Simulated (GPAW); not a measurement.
# Local fields in the dielectric function of FeS2 (Pa-3), part 2 of 2

Aim: the dielectric function of FeS2 (Pa-3), with and without local fields.

GPAW 26.7.0; PBE and many-body steps on it, plane waves.

So far. Step 4 (ALDA response): The static value is 18.54. Step 5 (RPA response, local-field cutoff (4×4×4 mesh, 211 …): The static value is 18.67.

### Step 7. RPA response, scissors (4×4×4 mesh, 211 bands, screening to 50 eV, broadening 0.2 eV)

Level of this step: linear response, RPA, on PBE, plane waves, PAW (GPAW).

Input file run.py:

```python
import json
import numpy as np
from gpaw.mpi import world
from gpaw.response.df import DielectricFunction

df = DielectricFunction('full.gpw',
    ecut=50,
    nbands=211,
    eta=0.2,
    frequencies={'type': 'nonlinear', 'domega0': 0.05, 'omega2': 10.0},
    intraband=False,
    eshift=1.0,
    txt='df.txt')
res = {'optical': {}, 'eels': []}
for d in 'x':
    y0, y = df.get_dielectric_function(direction=d, xc='RPA', filename=None)
    res['optical'][d] = [y0.real, y0.imag, y.real, y.imag]
res['w'] = df.get_frequencies()
for q_c in []:
    res['eels'].append(df.get_eels_spectrum(q_c=q_c, xc='RPA', filename=None))

if world.rank == 0:
    with open('result.json', 'w') as f:
        json.dump(res, f, default=lambda x: x.tolist())
```

Command:

```sh
mpirun -n 8 gpaw python run.py
```

Numbers of over 12 decimals in the logs are rounded to 6 here.

Log:

```text
Using integrator: PointIntegrator
NonLinearFrequencyDescriptor(from 0.000 to 64.948 eV, 353 points)
Nonperiodic BCs:  [False False False]
Using integrator: PointIntegrator
NonLinearFrequencyDescriptor(from 0.000 to 64.948 eV, 353 points)
Nonperiodic BCs:  [False False False]

Calculating chi0 body with:
    Ground state adapter containing:
    Number of spins: 1
    Number of kpoints: 64
    Number of irreducible kpoints: 14
    Number of completely occupied states: 40
    Number of partially occupied states: 40
    Occupied states memory: 20.0 M / cpu

[...]
Ground state adapter containing:
    Number of spins: 1
    Number of kpoints: 64
    Number of irreducible kpoints: 14
    Number of completely occupied states: 40
    Number of partially occupied states: 40
    Occupied states memory: 20.0 M / cpu

    Linear response parametrization:
    Number of frequency points: 353
    Planewave cutoff: 50.0
    Number of bands: 211
    Number of planewaves: 123
    Broadening (eta): 0.2
Integrating chi0 head and wings.

Symmetries of q_c:
    Direct symmetries (Uq -> q): 6
    Indirect symmetries (TUq -> q): 0
In total 6 allowed symmetries.

  [... matrices ...]
14 groups of equivalent kpoints. 78.125% reduction.

Integral kind: spectral function wings
```

Wall time 30 s (8 MPI ranks of Intel Xeon Platinum 8259CL at 2.50GHz (Skylake/Cascade Lake), shared host); peak memory 4.5 GiB.

Numbers from this step:

| Quantity | Value |
| --- | --- |
| ε at zero frequency | 14.20 |
| the same without local fields | 14.40 |

The static value is 14.20.

RPA, broadening 0.2 eV. ε₂ against photon energy; read off at these points:

| photon energy (eV) | xx, no local fields | xx, local fields |
| --- | --- | --- |
| 0.0 | 0 | 0 |
| 1.0 | 0.409 | 0.410 |
| 2.0 | 1.95 | 1.96 |
| 3.0 | 22.2 | 22.2 |
| 3.2 | 22.4 | 22.7 |
| 4.0 | 15.4 | 15.6 |
| 5.0 | 11.5 | 11.8 |
| 6.0 | 8.92 | 8.80 |
| 7.0 | 6.98 | 6.55 |
| 8.0 | 6.97 | 5.90 |
| 9.0 | 4.47 | 4.08 |
| 10.0 | 6.27 | 5.35 |
| 10.6 | 6.91 | 5.91 |
| 11.0 | 6.22 | 5.41 |
| 12.0 | 4.53 | 4.25 |
| 13.0 | 3.22 | 2.80 |
| 14.0 | 2.62 | 2.30 |
| 15.0 | 2.18 | 1.96 |
| 16.0 | 1.52 | 1.44 |
| 17.0 | 1.23 | 1.25 |
| 18.0 | 1.00 | 1.05 |
| 19.0 | 0.716 | 0.862 |
| 20.0 | 0.526 | 0.741 |
| 21.0 | 0.454 | 0.674 |
| 22.0 | 0.378 | 0.639 |
| 23.0 | 0.322 | 0.495 |
| 24.0 | 0.282 | 0.436 |
| 25.0 | 0.248 | 0.419 |
| 26.0 | 0.238 | 0.383 |
| 27.0 | 0.285 | 0.383 |
| 28.0 | 1.59 | 0.500 |
| 28.4 | 2.54 | 0.571 |
| 29.0 | 1.22 | 0.732 |
| 30.0 | 0.355 | 0.816 |
| 31.0 | 0.509 | 0.667 |
| 32.0 | 0.406 | 0.778 |
| 33.0 | 0.260 | 0.660 |
| 34.0 | 0.222 | 0.476 |
| 35.0 | 0.179 | 0.383 |
| 36.0 | 0.0889 | 0.156 |
| 37.0 | 0.0783 | 0.0915 |
| 38.0 | 0.0699 | 0.0720 |
| 39.0 | 0.0706 | 0.0632 |

### Step 8. RPA response, unknown integration mode (4×4×4 mesh, 211 bands, screening to 30 eV, broadening 0.2 eV)

Edit run.py of step 7 so:

```diff
@@ -6,3 +6,3 @@
 df = DielectricFunction('full.gpw',
-    ecut=50,
+    ecut=30,
     nbands=211,
@@ -11,3 +11,3 @@
     intraband=False,
-    eshift=1.0,
+    integrationmode='gaussian',
     txt='df.txt')
```

Command:

```sh
mpirun -n 8 gpaw python run.py
```

Log:

```text

--- the script ended with ---
ValueError: Integration mode "gaussian" not implemented.
```

Run time: 15 s. Hardware: 8 MPI ranks; peak memory 1.4 GiB.

The run stopped with an error after 15 s.

The program's words: ValueError: Integration mode "gaussian" not implemented.

The fault put into this input: unknown integration mode.

### Step 9. The runs together

Times are wall times on 8 MPI ranks of Intel Xeon Platinum 8259CL at 2.50GHz (Skylake/Cascade Lake), shared host, good to a factor of about two.

```
                                                                                            run   ε(0)  without local fields     time
                                                                                   RPA response  18.45                 18.67  2.1 min
                                                                                  ALDA response  18.54                 18.67     65 s
RPA response, local-field cutoff (4×4×4 mesh, 211 bands, screening to 15 eV, broadening 0.2 eV)  18.67                 18.67     49 s
        RPA response, fewer bands (4×4×4 mesh, 45 bands, screening to 50 eV, broadening 0.2 eV)  10.88                 10.94    8.5 s
          RPA response, scissors (4×4×4 mesh, 211 bands, screening to 50 eV, broadening 0.2 eV)  14.20                 14.40     30 s
```

### Step 10. Outcome

```yaml
rpa_response: ε(0) 18.45
alda_response: ε(0) 18.54
rpa_response_local_field_cutoff_4x4x4_mesh_211_bands_screening_to_15_ev_broadening_0p2_ev: ε(0) 18.67
rpa_response_fewer_bands_4x4x4_mesh_45_bands_screening_to_50_ev_broadening_0p2_ev: ε(0) 10.88
rpa_response_scissors_4x4x4_mesh_211_bands_screening_to_50_ev_broadening_0p2_ev: ε(0) 14.20
```

In words: In the optical limit the electronic ε(0) is 18.45, against 18.67 without local fields. ALDA response: ε(0) = 18.54. RPA response, local-field cutoff (4×4×4 mesh, 211 bands, screening to 15 eV, broadening 0.2 eV): ε(0) = 18.67. RPA response, fewer bands (4×4×4 mesh, 45 bands, screening to 50 eV, broadening 0.2 eV): ε(0) = 10.88. RPA response, scissors (4×4×4 mesh, 211 bands, screening to 50 eV, broadening 0.2 eV): ε(0) = 14.20. ε(0) converges slowly with a Γ-centred mesh, and this one is not shown settled. Unless a shift is named, the levels are those of the density functional, and only a kernel with a long-range part can bind an exciton.

[Paths, hosts, dates, memory and timing lines, banners, echoed tables and standing remarks are left out of the program output.]

[Logs are printed without paths, hosts, clocks, repeated set-up lines and the standing remarks that a program may print on its own settings, such as how far it seeks lower states.]

[Runs of the session that timed out or met a known fault of the program may be left out.]

[Hosts, paths, dates, database ids (printed as entryN), source tags and the programs' standing remarks are cut or masked in the printed files.]
